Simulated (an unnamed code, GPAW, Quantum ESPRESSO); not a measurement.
**Bands by layer and vacuum level of the (111) face of bcc Li (12-atom slab)**

Aim: the bands that angle-resolved photoemission would see on the (111) face of bcc Li (12-atom slab), and the vacuum level.

Calculated with the unnamed code, Quantum ESPRESSO 7.5 and GPAW 26.7.0; DFT, PBE, plane-wave PAW, default files, scalar-relativistic, in the first sound run; inputs show where later runs differ.

This is a report of a sequence of runs, with most program output left out.

### 1. The starting structure

Symmetry: Im-3m, No. 229, cubic system. The conventional cell has a = 3.509 Å, b = 3.509 Å, c = 3.509 Å, α = 90.00°, β = 90.00°, γ = 90.00°. Nearest to Li lie 8 Li at 3.04 Å.

### 2. The crystal that the slab is cut from

The crystal itself, as given and without relaxation, is the reference for what the surface changes.

Input file input.yaml:

```yaml
crystal:
  lattice:
    - [-1.75465, 1.75465, 1.75465]
    - [1.75465, -1.75465, 1.75465]
    - [1.75465, 1.75465, -1.75465]
  atoms:
    - { symbol: Li, position: [0.0, 0.0, 0.0] }
kpoints:
  mp_grid: { grid: [16, 16, 16] }
scf:
  occupations: { method: fermi_dirac, width: 0.05 }
  n_extra_bands: 12
hamiltonian:
  xc: pbe
  pseudopotentials: { kind: paw }
output:
  forces: true
  stress: true
  efg: { contact_densities: true }
  dos:
    projected: true
    de: 0.05
    e_range: [-30, 12]
    nscf_kmesh: { grid: [22, 22, 22] }
```

Run with:

```
> dft run input.yaml --threads 4 --pin off --max-ram 12288MiB --backend cpu --events-out ev --progress --plain --runs-dir out
```

It took 6.5 s on 4 threads of AMD EPYC 9R14 (Zen 4), shared host; peak memory 0.44 GiB.

Numbers from this step:

| Property | Result |
| --- | --- |
| free energy | -204.6854 eV |
| energy at zero smearing | -204.6832 eV |
| smearing term TS | 0.004299 eV |
| Fermi energy | 0.8138 eV |
| symmetry operations | 48 |
| pressure | -0.8017 GPa |
| zero of energy | Fermi level |
| share of occupied states in no projected shell | 0.0879 of the occupied states in the window |
| DOS at the Fermi level | 0.4841 states/eV/cell |

The DOS has structure finer than the step of the table below, so its rows give means over 0.5 eV, whole bins alone (the curve runs from -4.97 to 11.9 eV). Peaks (eV: height): total 0.33: 0.603, 3.23: 0.886, 5.92: 0.707, 11.32: 1.21; Li 2s -0.38: 0.346, 3.23: 0.437, 5.92: 0.212, 8.22: 0.0823; Li 2p* 0.42: 0.323, 11.32: 1.17.

* holds the states left over by the projection beside any projected weight of its own. DOS against E, zero at the Fermi level; means over each step; values in states/eV/cell:

```csv
E (eV),total,Li 2s,Li 2p*
-4.0,0,0,0
-3.5,0.0337,0.0336,4.2e-5
-3.0,0.151,0.151,5.7e-4
-2.5,0.219,0.217,0.00212
-2.0,0.270,0.265,0.00565
-1.5,0.315,0.302,0.0131
-1.0,0.359,0.330,0.0290
-0.5,0.409,0.344,0.0644
0.0,0.497,0.330,0.167
0.5,0.563,0.249,0.315
1.0,0.445,0.148,0.297
1.5,0.327,0.0762,0.251
2.0,0.202,0.0342,0.168
2.5,0.118,0.0163,0.102
3.0,0.419,0.162,0.257
3.5,0.679,0.256,0.422
4.0,0.528,0.117,0.411
4.5,0.454,0.0597,0.394
5.0,0.411,0.0340,0.377
5.5,0.494,0.0676,0.426
6.0,0.683,0.181,0.503
6.5,0.641,0.106,0.535
7.0,0.586,0.0574,0.529
7.5,0.539,0.0318,0.507
8.0,0.572,0.0594,0.512
8.5,0.635,0.0667,0.568
9.0,0.660,0.0424,0.618
9.5,0.685,0.0258,0.660
10.0,0.669,0.0165,0.653
10.5,0.647,0.0147,0.632
11.0,0.807,0.0219,0.785
11.5,1.03,0.0284,1.00
```

This run's widths, added to any smearing of the DOS itself: Gaussian 0.15 eV, Lorentzian 0.05 eV plus 0.05 an eV of depth. Table of intensity by binding energy, zero at the Fermi level; values in % of the maximum within 13 eV:

```csv
binding energy (eV),21.2 eV,150 eV,1486.7 eV = 8047.8 eV
-1.43,0.672,0.679,0.680
-1.23,0.805,0.813,0.814
-1.12,0.890,0.898,0.899
-0.93,1.11,1.12,1.12
-0.72,1.46,1.47,1.47
-0.53,2.06,2.06,2.06
-0.42,2.57,2.58,2.58
-0.23,5.67,5.62,5.61
-0.03,43.4,42.5,42.3
0.17,96.0,94.9,94.7
0.28,99.5,98.9,98.8
0.47,99.7,99.9,100.0
0.68,97.9,98.8,98.9
0.78,96.8,97.9,98.1
0.97,94.1,95.5,95.7
1.18,90.8,92.3,92.6
1.38,87.1,88.8,89.1
1.48,85.1,86.8,87.1
1.68,80.8,82.5,82.8
1.88,76.3,78.0,78.2
2.08,71.2,72.8,73.1
2.17,68.6,70.2,70.4
2.38,62.8,64.4,64.6
2.58,56.6,58.0,58.2
2.77,49.6,50.8,51.0
2.88,45.7,46.8,47.0
3.08,36.8,37.7,37.9
3.27,25.6,26.3,26.4
3.38,18.9,19.3,19.4
3.58,7.32,7.50,7.53
3.77,3.36,3.44,3.46
3.98,2.12,2.17,2.17
4.08,1.77,1.81,1.82
4.28,1.32,1.35,1.36
4.47,1.04,1.06,1.06
4.67,0.842,0.861,0.864
4.78,0.767,0.784,0.787
4.97,0.645,0.659,0.662
```

Recipe: projected DOS times atomic cross section and asymmetry factor (unpolarised light, 90° from the beam), occupied states only, Fermi edge at 300 K, a Lorentzian width of 0.05 eV growing by 0.05 eV per eV of binding energy, and a resolution of 0.15 eV. Curves are cut 10 eV under the photon energy, above any shell that the free atom's threshold puts out of reach, or at the lower edge of the window: 5 eV at 21.2 eV, 5 eV at 150 eV, 5 eV at 1486.7 eV and 5 eV at 8047.8 eV. Matrix elements of the solid and inelastic losses aren't modelled, nor non-dipole terms, which matter above 3 keV.

Share of each shell in the spectrum's area (%), by photon energy:

```csv
shell,21.2 eV,150 eV,1486.7 eV,8047.8 eV
Li 2s,98.6,99.8,100.0,100.0
```

At the Fermi level the DOS is 0.48 states/eV a cell.

### 3. Relaxation

System of this step: Li. The cell holds 12 atoms: 12 Li. Cell: a = 4.963 Å, b = 4.963 Å, c = 24.144 Å, α = 90.0°, β = 90.0°, γ = 60.0°. It derives from Li. How the cell was made: stoichiometric; both faces alike. Regions: L1, 1 atom (1 Li); L2, 1 atom (1 Li); L3, 1 atom (1 Li); mid, 4 atoms (4 Li); rest, 5 atoms (5 Li). Vacuum lies along c.

Levels and vacuum steps follow bond lengths, so the atoms are relaxed first. 4 atoms are held to stand for the bulk.

Input file input.yaml:

```yaml
crystal:
  lattice:
    - [4.9628996544, 0.0, 0.0]
    - [2.4814498272, 4.2979971772, 0.0]
    - [0.0, 0.0, 24.1435241482]
  atoms:
    - { symbol: Li, position: [0.0, 0.0, 0.730776669] }
    - { symbol: Li, position: [0.333333333, 0.333333333, 0.688817274] }
    - { symbol: Li, position: [0.666666667, 0.666666667, 0.64685788] }
    - { symbol: Li, position: [0.0, 0.0, 0.604898486] }
    - { symbol: Li, position: [0.333333333, 0.333333333, 0.562939091] }
    - { symbol: Li, position: [0.666666667, 0.666666667, 0.520979697] }
    - { symbol: Li, position: [0.0, 0.0, 0.479020303] }
    - { symbol: Li, position: [0.333333333, 0.333333333, 0.437060909] }
    - { symbol: Li, position: [0.666666667, 0.666666667, 0.395101514] }
    - { symbol: Li, position: [0.0, 0.0, 0.35314212] }
    - { symbol: Li, position: [0.333333333, 0.333333333, 0.311182726] }
    - { symbol: Li, position: [0.666666667, 0.666666667, 0.269223331] }
kpoints:
  mp_grid: { grid: [6, 6, 1] }
scf:
  occupations: { method: fermi_dirac, width: 0.05 }
  n_extra_bands: 11
hamiltonian:
  xc: pbe
  pseudopotentials: { kind: paw }
output:
  forces: true
  write_potential: true
  volumetric_format: []
relax:
  f_tol: 0.03
  max_steps: 45
  constraints: [{ sites: [4, 5, 6, 7] }]
```

The job ended after 3.9 s (4 threads; peak memory 0.95 GiB; 14 s of CPU time).

Relaxation path:

```csv
step,energy less that of the first step (eV),largest force component (eV/Å)
1,0.0000,0.1796
2,-0.0474,0.0288
3,-0.0474,0.0288
4,-0.0488,0.0030
```

Forces are held to the 12 operations that the run works with; a distortion that breaks them can't arise in this run.

The atoms that moved most (Å):

```csv
atom,dx,dy,dz,length
Li2,0.000,0.000,-0.196,0.196
Li11,0.000,0.000,0.196,0.196
Li12,0.000,0.000,0.086,0.086
Li1,0.000,0.000,-0.086,0.086
Li3,0.000,0.000,0.075,0.075
Li10,0.000,0.000,-0.075,0.075
Li4,0.000,0.000,0.014,0.014
Li9,0.000,0.000,-0.014,0.014
```

Numbers from this step:

* free energy: -2454.7759 eV
* energy at zero smearing: -2454.7473 eV
* smearing term TS: 0.05727 eV
* Fermi energy: -0.9413 eV
* symmetry operations: 12
* work function, upper face: 2.929 eV
* work function, lower face: 2.929 eV

The relaxation ends 4.1 meV an atom lower, with a largest force component of 0.0030 eV/Å on the free atoms.

(Part 1 of 3 ends here.)

[Logs are printed without paths, hosts, clocks, repeated set-up lines and the standing remarks that a program may print on its own settings, such as how far it seeks lower states.]

[Hosts, paths, dates, database ids (printed as entryN), source tags and the programs' standing remarks are cut or masked in the printed files.]

[Maps of the electrostatic potential energy from the unnamed code leave out the sawtooth potential of an applied field or a dipole correction, so their vacuum need not be flat; work functions include it.]
